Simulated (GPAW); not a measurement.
# CuTe (Immm): the Te K absorption edge, part 2 of 3

Aim: the near-edge shape at the Te K edge of CuTe (Immm), and what the core hole does to it.

GPAW 26.7.0; X-ray absorption from dipole matrix elements to empty bands, plane-wave PAW LDA.

So far. Step 2 (The field without a hole): The mesh shows no gap, so the system is treated as a metal and the core electron is put at the Fermi level (neutral cell). Step 3 (Spectrum without a core hole, Te atom 1): Main maxima below 26 eV (height): 9.4 eV (1.22). A K edge sees empty p states on the absorber.

### 5. Spectrum with XCH, Te atom 1

The holes are 6.6 Å apart. In GPAW the data set carries the hole's charge, so charge=0 means a charged cell and charge=-1 a neutral one. The excited electron is kept in the cell, where it fills the lowest empty states and screens the hole. After the field has converged, empty bands are computed with the density fixed and the dipole matrix elements are summed.

File xas.py:

```python
import numpy as np
from ase import Atoms
from ase.parallel import parprint, paropen
from gpaw import GPAW, PW, FermiDirac, Mixer, MixerDif, setup_paths
from gpaw.test import gen
setup_paths.insert(0, '.')
gen('Te', name='fch1s', xcname='LDA', corehole=(1, 0, 1), write_xml=True)
from gpaw.mpi import world
world.barrier()

atoms = Atoms('Te6Cu6',
    cell=[[0, 4.02993, -5.28231],
     [0, 4.02993, 5.28231],
     [5.84514, -2.014965, -2.641155]],
    scaled_positions=[[0.25, 0.25, 0],
     [0.75, 0.41666667, 0.33333333],
     [0.25, 0.58333333, 0.66666667],
     [0.75, 0.75, 0],
     [0.25, 0.91666667, 0.33333333],
     [0.75, 0.08333333, 0.66666667],
     [0, 0.16666667, 0.33333333],
     [0.5, 0.33333333, 0.66666667],
     [0, 0.5, 0],
     [0.5, 0.66666667, 0.33333333],
     [0, 0.83333333, 0.66666667],
     [0.5, 0, 0]],
    pbc=True)
atoms.calc = calc = GPAW(legacy_gpaw=True, mode=PW(430), xc='LDA', setups={0: 'fch1s'},
    kpts={'size': (3, 3, 3), 'gamma': True}, occupations=FermiDirac(0.1),
    charge=-1, mixer=Mixer(0.1, 5, 50), maxiter=150,
    convergence={'density': 0.0001}, txt='scf.txt')
energy = atoms.get_potential_energy() + calc.get_reference_energy()
ef = calc.get_fermi_level()
out = dict(energy=energy, fermi=ef, forces=atoms.get_forces().tolist())
parprint(f'all-electron energy {energy:.4f} eV, Fermi level {ef:.4f} eV')
ev = np.array([[calc.get_eigenvalues(k, s) for k in range(len(calc.get_ibz_k_points()))] for s in range(calc.get_number_of_spins())])
out['homo'], out['lumo'], out['counts'] = ev[ev < ef].max(), ev[ev > ef].min(), sorted(set((ev < ef).sum((0, 2)).tolist()))
out['filled'] = (ev[:, 0] < ef).sum(1).tolist()

from ase.units import Ha
from gpaw.xas import dipole_matrix_elements
nb = int(calc.get_number_of_electrons() / 2) + 151
top, nb = nb, nb + 8 + nb // 12
nscf = calc.fixed_density(kpts={'size': (3, 4, 4), 'gamma': True}, nbands=nb,
    convergence={'bands': top, 'eigenstates': 1e-5}, maxiter=60, txt='nscf.txt')
cell = atoms.cell.array
ops = [cell.T @ U.T @ np.linalg.inv(cell.T) for U in nscf.wfs.kd.symmetry.op_scc]
E = np.arange(-6, 34, 0.1)
fwhm = np.interp(E, [4, 25], [9.89, 9.89])
Y, X, zero, highest = 0, 0, 1e9, 1e9
for spin in range(nscf.get_number_of_spins()):
    wfs = nscf.wfs
    A = dipole_matrix_elements(wfs.setups[0])
    eps = np.zeros((wfs.kd.nibzkpts, nb))
    d = np.zeros((3, A.shape[1], wfs.kd.nibzkpts, nb), complex)
    for kpt in wfs.kpt_u:
        if kpt.s == spin and 0 in kpt.P_ani:
            eps[kpt.k] = kpt.eps_n * Ha
            d[:, :, kpt.k] = (kpt.weight * wfs.nspins / 2) ** 0.5 * np.inner(A, kpt.P_ani[0])
    world.sum(eps)
    world.sum(d)
    T = np.einsum('amkn,bmkn->abkn', d, d.conj()).real
    T = sum(np.einsum('ai,ijkn,bj->abkn', R, T, R) for R in ops) / len(ops)
    empty = eps > ef
    zero, highest = min(zero, eps[empty].min()), min(highest, eps[:, top - 1].min())
    lines = [(eps, T, empty)] if spin == 0 else lines + [(eps, T, empty)]
for eps, T, empty in lines:
    f = np.einsum('aakn->akn', T).reshape(3, -1)
    x = eps.ravel() - zero
    w = np.interp(x, E, fwhm) / 2.35482
    g = np.exp(-0.5 * ((E[:, None] - x) / w) ** 2) / (w * (2 * np.pi) ** 0.5)
    Y = Y + (f * empty.ravel()) @ g.T
    X = X + (f * ~empty.ravel()) @ g.T
out.update(E=E.round(2).tolist(), xas=Y.tolist(), xes=X.tolist(), zero=zero, valid=highest - zero, nk=len(eps), nb=nb)
for i in range(0, len(E), 10):
    parprint(f'{E[i]:7.2f}', *(f'{v:10.3e}' for v in Y[:, i]))
import json
with paropen('out.json', 'w') as f:
    json.dump(out, f)
```

Command:

```sh
$ OMP_NUM_THREADS=1 mpirun -n 4 gpaw python xas.py
```

Numbers of over 12 decimals in the logs are rounded to 6 here.

Output:

```text
Input parameters:
  charge: -1
  convergence: {density: 0.0001}
  kpts: {gamma: True,
         size: (3, 3, 3)}
  maxiter: 150
  mixer: {backend: pulay,
          beta: 0.1,
          method: separate,
          nmaxold: 5,
          weight: 50}
  mode: {ecut: 430.0,
         name: pw}
  occupations: {fixmagmom: False,
                name: fermi-dirac,
                width: 0.1}
  setups: {0: fch1s}

Initialize ...

[... PAW data sets ...]

Reference energy: -1345646.389426  # eV

Spin-paired calculation

[... convergence settings ...]
Symmetries present (total): 2
  [... symmetry matrices ...]

27 k-points: 3 x 3 x 3 Monkhorst-Pack grid
10 k-points in the irreducible part of the Brillouin zone
       k-points in crystal coordinates                weights
   0:     0.00000000    0.00000000    0.00000000          1/27
   1:     0.00000000    0.00000000    0.33333333          2/27
   2:     0.00000000    0.33333333    0.00000000          4/27
   3:     0.00000000    0.33333333    0.33333333          2/27
   4:     0.33333333   -0.33333333   -0.33333333          2/27
   5:     0.33333333   -0.33333333    0.33333333          4/27
   6:     0.33333333    0.00000000    0.00000000          2/27
   7:     0.33333333    0.00000000    0.33333333          4/27
   8:     0.33333333    0.33333333    0.00000000          4/27
   9:     0.33333333    0.33333333    0.33333333          2/27

Wave functions: Plane wave expansion
  Cutoff energy: 430.000 eV
  Number of coefficients (min, max): 5025, 5052
  Pulay-stress correction: 0.000000 eV/Ang^3 (de/decut=0.000000)
  Using FFTW library
  Wavefunction extrapolation:
    Improved wavefunction reuse through dual PAW basis

Occupation numbers: Fermi-Dirac:
  width: 0.1000  # eV

Eigensolver
   Davidson(niter=2)

Densities:
  Coarse grid: 32*35*35 grid
  Fine grid: 64*70*70 grid
  Total Charge: 0.000000

Density mixing:
  Method: separate
  Backend: pulay
  Linear mixing parameter: 0.1
  old densities: 5
  Width of damping distribution: 1.1
  Damping of long wavelength oscillations: 50

[... Hamiltonian set-up ...]
Number of atoms: 12
Number of atomic orbitals: 78
Number of bands in calculation: 66
Number of valence electrons: 103
Bands to converge: occupied

... initialized

Initializing position-dependent things.

Density initialized from atomic densities
Creating initial wave functions:
  66 bands from LCAO basis set

              Te
        Cu        Cu
           Te
              Cu
        Te        Te

            Cu
              Te
        Cu        Cu

                  Te

Atomic positions and initial magnetic moments

Positions:
   0 Te     0.000000    2.014965    0.000000    ( 0.0000,  0.0000,  0.0000)
   1 Te     1.948380    4.029930   -2.641155    ( 0.0000,  0.0000,  0.0000)
   2 Te     3.896760    2.014965   -0.000000    ( 0.0000,  0.0000,  0.0000)
   3 Te     0.000000    6.044895   -0.000000    ( 0.0000,  0.0000,  0.0000)
   4 Te     1.948380    4.029930    2.641155    ( 0.0000,  0.0000,  0.0000)
   5 Te     3.896760    2.014965   -5.282310    ( 0.0000,  0.0000,  0.0000)
   6 Cu     1.948380    0.000000    0.000000    ( 0.0000,  0.0000,  0.0000)
   7 Cu     3.896760    2.014965   -2.641155    ( 0.0000,  0.0000,  0.0000)
   8 Cu     0.000000    2.014965    2.641155    ( 0.0000,  0.0000,  0.0000)
   9 Cu     1.948380    4.029930    0.000000    ( 0.0000,  0.0000,  0.0000)
  10 Cu     3.896760    2.014965    2.641155    ( 0.0000,  0.0000,  0.0000)
  11 Cu     0.000000    2.014965   -2.641155    ( 0.0000,  0.0000,  0.0000)

Unit cell:
           periodic     x           y           z      points  spacing
  1. axis:    yes    0.000000    4.029930   -5.282310    32     0.2002
  2. axis:    yes    0.000000    4.029930    5.282310    35     0.1605
  3. axis:    yes    5.845140   -2.014965   -2.641155    35     0.1670

  Lengths:   6.644030   6.644030   6.723202
[...]
iter:  12   -59.476961c  -5.89  -3.24
iter:  13   -59.476988c  -6.39  -3.31
iter:  14   -59.476948c  -6.30  -3.43
iter:  15   -59.476906c  -6.98  -3.57
iter:  16   -59.476905c  -6.72  -3.89
iter:  17   -59.476911c  -7.03  -4.10c
iter:  18   -59.476918c  -7.93c -4.16c

Converged after 18 iterations.

Dipole moment: (-0.000000, -0.060328, 0.033004) |e|*Ang

Energy contributions relative to reference atoms: (reference = -1345646.389426)

Kinetic:         -8.528047
Potential:       -3.921763
External:        +0.000000
XC:             -47.533494
Entropy (-ST):   -0.251120
Local:           +0.631946
SIC:             +0.000000
--------------------------
Free energy:    -59.602478
Extrapolated:   -59.476918

Showing only first 2 kpts
 Kpt  Band  Eigenvalues  Occupancy
  0    49      6.53320    1.99396
  0    50      6.90014    1.78756
  0    51      7.03786    1.35956
  0    52      7.89015    0.00084

  1    49      6.72152    1.96094
  1    50      7.07883    1.16988
  1    51      7.14084    0.86235
[...]
Fermi level: 7.11314

No gap
No difference between direct/indirect transitions

Forces in eV/Ang:
  0 Te    0.00000    0.00000   -0.00000
  1 Te   -0.10549   -0.00000   -0.00000
  2 Te    0.05334    0.00000    0.00000
  3 Te    0.00000   -0.00000    0.00000
  4 Te   -0.05334    0.00000    0.00000
  5 Te    0.10549   -0.00000   -0.00000
  6 Cu    0.15313   -0.17887    0.02792
  7 Cu   -0.15313    0.17887   -0.02792
  8 Cu    0.00000   -0.00635    0.16392
  9 Cu    0.15313    0.17887   -0.02792
 10 Cu   -0.15313   -0.17887    0.02792
 11 Cu    0.00000    0.00635   -0.16392
Scalar-relativistic atomic LDA calculation for Te (Tellurium, Z=52)
Core hole in 1s state (1s occupation: 1.0)
750 radial gridpoints.
|------------------------------------------------|
|------------------------------------------------|
[... the atom generator's iteration count ...]

Energy contributions:
-------------------------
Kinetic:    +5831.321357
XC:          -153.513662
Potential: -11291.352197
-------------------------
Total:      -5613.544503

state      eigenvalue         ekin         rmax
-----------------------------------------------
1s^1.0 : -1185.210848  1493.397688        0.018
2s^2.0 :  -184.998891   318.100813        0.100
2p^6.0 :  -168.074627   302.795167        0.080
3s^2.0 :   -37.640471    92.789286        0.288
3p^6.0 :   -31.872313    86.742867        0.280
3d^10.0:   -22.685311    79.709545        0.231
4s^2.0 :    -6.878637    26.496093        0.685
4p^6.0 :    -5.026799    23.022209        0.715
4d^10.0:    -2.212504    16.857816        0.777
5s^2.0 :    -0.963070     4.683437        1.695
5p^4.0 :    -0.571806     3.187339        1.973
-----------------------------------------------
(units: Bohr and Hartree)

Generating PAW setup
Kinetic energy of the core from tauc = 5969.273166888248
Cutoffs:
rc(s)=2.230
rc(p)=2.260
rc(d)=2.340
rc(vbar)=2.160
rc(comp)=2.160
rc(nct)=2.340

Kinetic energy of the core states: 5809.205126
Charge: 1.0
Core electrons: 45.0
Valence electrons: 6.0
Pseudo-core charge: 1.309408
Shape function alpha=2.143
Pseudo-electron charge 8.249732
state    eigenvalue         norm
--------------------------------
5s(2) :    -0.963070     1.337789
*s    :     0.036930
5p(4) :    -0.571806     1.066187
*p    :     0.428194
*d    :     0.000000
--------------------------------

Diagonalizing with gridspacing h=0.050

state   all-electron     PAW
-------------------------------
5s:      -0.963070    -0.968339
5p:      -0.571806    -0.574561
*d:                   -0.150635
*f:                   -0.022715
-------------------------------
<dir> UserWarning: Initial realspace grid (32,32,35) inconsistent with symmetries.
  warnings.warn(
<dir> UserWarning: Using symmetrized grid: (32,35,35).

  warnings.warn('Using symmetrized grid: ({},{},{}).\n'.format(*N_c))
<dir> UserWarning: Initial realspace grid (32,32,35) inconsistent with symmetries.
  warnings.warn(
<dir> UserWarning: Initial realspace grid (32,32,35) inconsistent with symmetries.
  warnings.warn(
<dir> UserWarning: Initial realspace grid (32,32,35) inconsistent with symmetries.
  warnings.warn(
<dir> UserWarning: Using symmetrized grid: (32,35,35).

  warnings.warn('Using symmetrized grid: ({},{},{}).\n'.format(*N_c))
<dir> UserWarning: Using symmetrized grid: (32,35,35).

  warnings.warn('Using symmetrized grid: ({},{},{}).\n'.format(*N_c))
<dir> UserWarning: Using symmetrized grid: (32,35,35).

  warnings.warn('Using symmetrized grid: ({},{},{}).\n'.format(*N_c))
all-electron energy -1345705.8663 eV, Fermi level 7.1131 eV
[...]
31.00  1.282e-08  1.240e-08  1.216e-08
  32.00  1.216e-08  1.178e-08  1.162e-08
  33.00  1.130e-08  1.101e-08  1.090e-08
```

It took 2.8 min on 4 MPI ranks of Arm Neoverse V2, shared host; peak memory 0.43 GiB; 11 min of CPU time.

The Te K spectrum, Te atom 1, excited-electron core hole (neutral cell) (energy from the lowest empty level; intensity scaled to a mean of 1 over the first 20 eV; polarised curves are means over the symmetry-equivalent atoms):

| E (eV) | isotropic | ε ∥ x | ε ∥ y | ε ∥ z |
| --- | --- | --- | --- | --- |
| -2.00 | 0.31 | 0.31 | 0.30 | 0.33 |
| -1.25 | 0.38 | 0.38 | 0.37 | 0.40 |
| -0.50 | 0.45 | 0.45 | 0.44 | 0.47 |
| 0.25 | 0.53 | 0.53 | 0.52 | 0.55 |
| 1.00 | 0.62 | 0.61 | 0.61 | 0.63 |
| 1.75 | 0.70 | 0.69 | 0.70 | 0.72 |
| 2.50 | 0.79 | 0.77 | 0.79 | 0.80 |
| 3.25 | 0.87 | 0.86 | 0.88 | 0.89 |
| 4.00 | 0.96 | 0.94 | 0.96 | 0.97 |
| 4.75 | 1.03 | 1.01 | 1.04 | 1.05 |
| 5.50 | 1.10 | 1.08 | 1.11 | 1.13 |
| 6.25 | 1.16 | 1.13 | 1.16 | 1.19 |
| 7.00 | 1.20 | 1.17 | 1.20 | 1.24 |
| 7.75 | 1.23 | 1.20 | 1.22 | 1.28 |
| 8.50 | 1.25 | 1.21 | 1.22 | 1.31 |
| 9.25 | 1.25 | 1.21 | 1.21 | 1.32 |
| 10.00 | 1.23 | 1.19 | 1.19 | 1.31 |
| 10.75 | 1.20 | 1.16 | 1.16 | 1.29 |
| 11.50 | 1.17 | 1.13 | 1.12 | 1.26 |
| 12.25 | 1.12 | 1.09 | 1.07 | 1.22 |
| 13.00 | 1.08 | 1.04 | 1.03 | 1.17 |
| 13.75 | 1.03 | 1.00 | 0.98 | 1.12 |
| 14.50 | 0.99 | 0.96 | 0.95 | 1.07 |
| 15.25 | 0.95 | 0.93 | 0.91 | 1.02 |
| 16.00 | 0.92 | 0.90 | 0.89 | 0.98 |
| 16.75 | 0.90 | 0.88 | 0.87 | 0.94 |
| 17.50 | 0.88 | 0.87 | 0.86 | 0.92 |
| 18.25 | 0.87 | 0.86 | 0.86 | 0.90 |
| 19.00 | 0.87 | 0.86 | 0.87 | 0.88 |
| 19.75 | 0.88 | 0.87 | 0.88 | 0.88 |
| 20.50 | 0.88 | 0.88 | 0.89 | 0.88 |
| 21.25 | 0.90 | 0.90 | 0.91 | 0.89 |
| 22.00 | 0.92 | 0.92 | 0.94 | 0.90 |
| 22.75 | 0.94 | 0.94 | 0.96 | 0.91 |
| 23.50 | 0.96 | 0.97 | 0.99 | 0.93 |
| 24.25 | 0.99 | 1.00 | 1.01 | 0.95 |
| 25.00 | 1.01 | 1.03 | 1.04 | 0.97 |
| 25.75 | 1.03 | 1.05 | 1.06 | 0.99 |
| 26.50 | 1.05 | 1.08 | 1.07 | 1.01 |
| 27.25 | 1.06 | 1.09 | 1.08 | 1.02 |
| 28.00 | 1.07 | 1.10 | 1.08 | 1.03 |
| 28.75 | 1.07 | 1.10 | 1.08 | 1.03 |
| 29.50 | 1.06 | 1.09 | 1.06 | 1.03 |
| 30.25 | 1.04 | 1.07 | 1.04 | 1.01 |

Main maxima below 25 eV (height): 8.8 eV (1.25). 

### 6. Supercell without a hole, the energy reference

The cell and mesh change for the next run, so it gets a reference energy of its own.

File scf.py:

```python
import numpy as np
from ase import Atoms
from ase.parallel import parprint, paropen
from gpaw import GPAW, PW, FermiDirac, Mixer, MixerDif, setup_paths
from gpaw.test import gen
setup_paths.insert(0, '.')
gen('Te', name='nch1s', xcname='LDA', corehole=(1, 0, 0), write_xml=True)
from gpaw.mpi import world
world.barrier()

atoms = Atoms('Te3Cu3',
    cell=[[0, -4.02993, 0],
     [0, 0, 5.28231],
     [-5.84514, -2.014965, 2.641155]],
    scaled_positions=[[0.5, 0, 0],
     [0.83333333, 0.33333333, 0.33333333],
     [0.16666667, 0.66666667, 0.66666667],
     [0.16666667, 0.16666667, 0.66666667],
     [0.5, 0.5, 0],
     [0.83333333, 0.83333333, 0.33333333]],
    pbc=True)
atoms.calc = calc = GPAW(legacy_gpaw=True, mode=PW(430), xc='LDA', setups={0: 'nch1s'},
    kpts={'size': (5, 5, 5), 'gamma': True}, occupations=FermiDirac(0.1),
    charge=0, mixer=Mixer(0.1, 5, 50), maxiter=150,
    convergence={'density': 0.0001}, txt='scf.txt')
energy = atoms.get_potential_energy() + calc.get_reference_energy()
ef = calc.get_fermi_level()
out = dict(energy=energy, fermi=ef, forces=atoms.get_forces().tolist())
parprint(f'all-electron energy {energy:.4f} eV, Fermi level {ef:.4f} eV')
ev = np.array([[calc.get_eigenvalues(k, s) for k in range(len(calc.get_ibz_k_points()))] for s in range(calc.get_number_of_spins())])
out['homo'], out['lumo'], out['counts'] = ev[ev < ef].max(), ev[ev > ef].min(), sorted(set((ev < ef).sum((0, 2)).tolist()))
out['filled'] = (ev[:, 0] < ef).sum(1).tolist()
import json
with paropen('out.json', 'w') as f:
    json.dump(out, f)
```

Command:

```sh
$ OMP_NUM_THREADS=1 mpirun -n 4 gpaw python scf.py
```

Output:

```text
Input parameters:
  convergence: {density: 0.0001}
  kpts: {gamma: True,
         size: (5, 5, 5)}
  maxiter: 150
  mixer: {backend: pulay,
          beta: 0.1,
          method: separate,
          nmaxold: 5,
          weight: 50}
  mode: {ecut: 430.0,
         name: pw}
  occupations: {fixmagmom: False,
                name: fermi-dirac,
                width: 0.1}
  setups: {0: nch1s}

Initialize ...

[...]
warnings.warn(
<dir> UserWarning: Using symmetrized grid: (35,35,35).

  warnings.warn('Using symmetrized grid: ({},{},{}).\n'.format(*N_c))
<dir> UserWarning: Using symmetrized grid: (35,35,35).

  warnings.warn('Using symmetrized grid: ({},{},{}).\n'.format(*N_c))
<dir> UserWarning: Using symmetrized grid: (35,35,35).

  warnings.warn('Using symmetrized grid: ({},{},{}).\n'.format(*N_c))
all-electron energy -688790.8722 eV, Fermi level 6.9984 eV
[key lines of the parts left out:]
Converged after 15 iterations.
Dipole moment: (-0.000000, 0.000000, -0.000000) |e|*Ang
Free energy:    -25.136725
Fermi level: 6.99836
```

It took 26 s on 4 MPI ranks; peak memory 0.24 GiB; 1.7 min of CPU time.

(Part 2 of 3 ends here.)

[Banner, clock and machine lines of the logs are left out without a mark of their own.]

[Logs are printed without paths, hosts, clocks, repeated set-up lines and the standing remarks that a program may print on its own settings, such as how far it seeks lower states.]

[Hosts, paths, dates, database ids (printed as entryN), source tags and the programs' standing remarks are cut or masked in the printed files.]

[Lists of maxima count a maximum above −3 eV only where it reaches 4 % of the highest in the window and stands out from its surroundings by 2 % of it (1.5 % where it reaches 55 %); shoulders and weaker maxima are passed over, and of the rest the first, up to two pre-edge ones and the few strongest are named.]
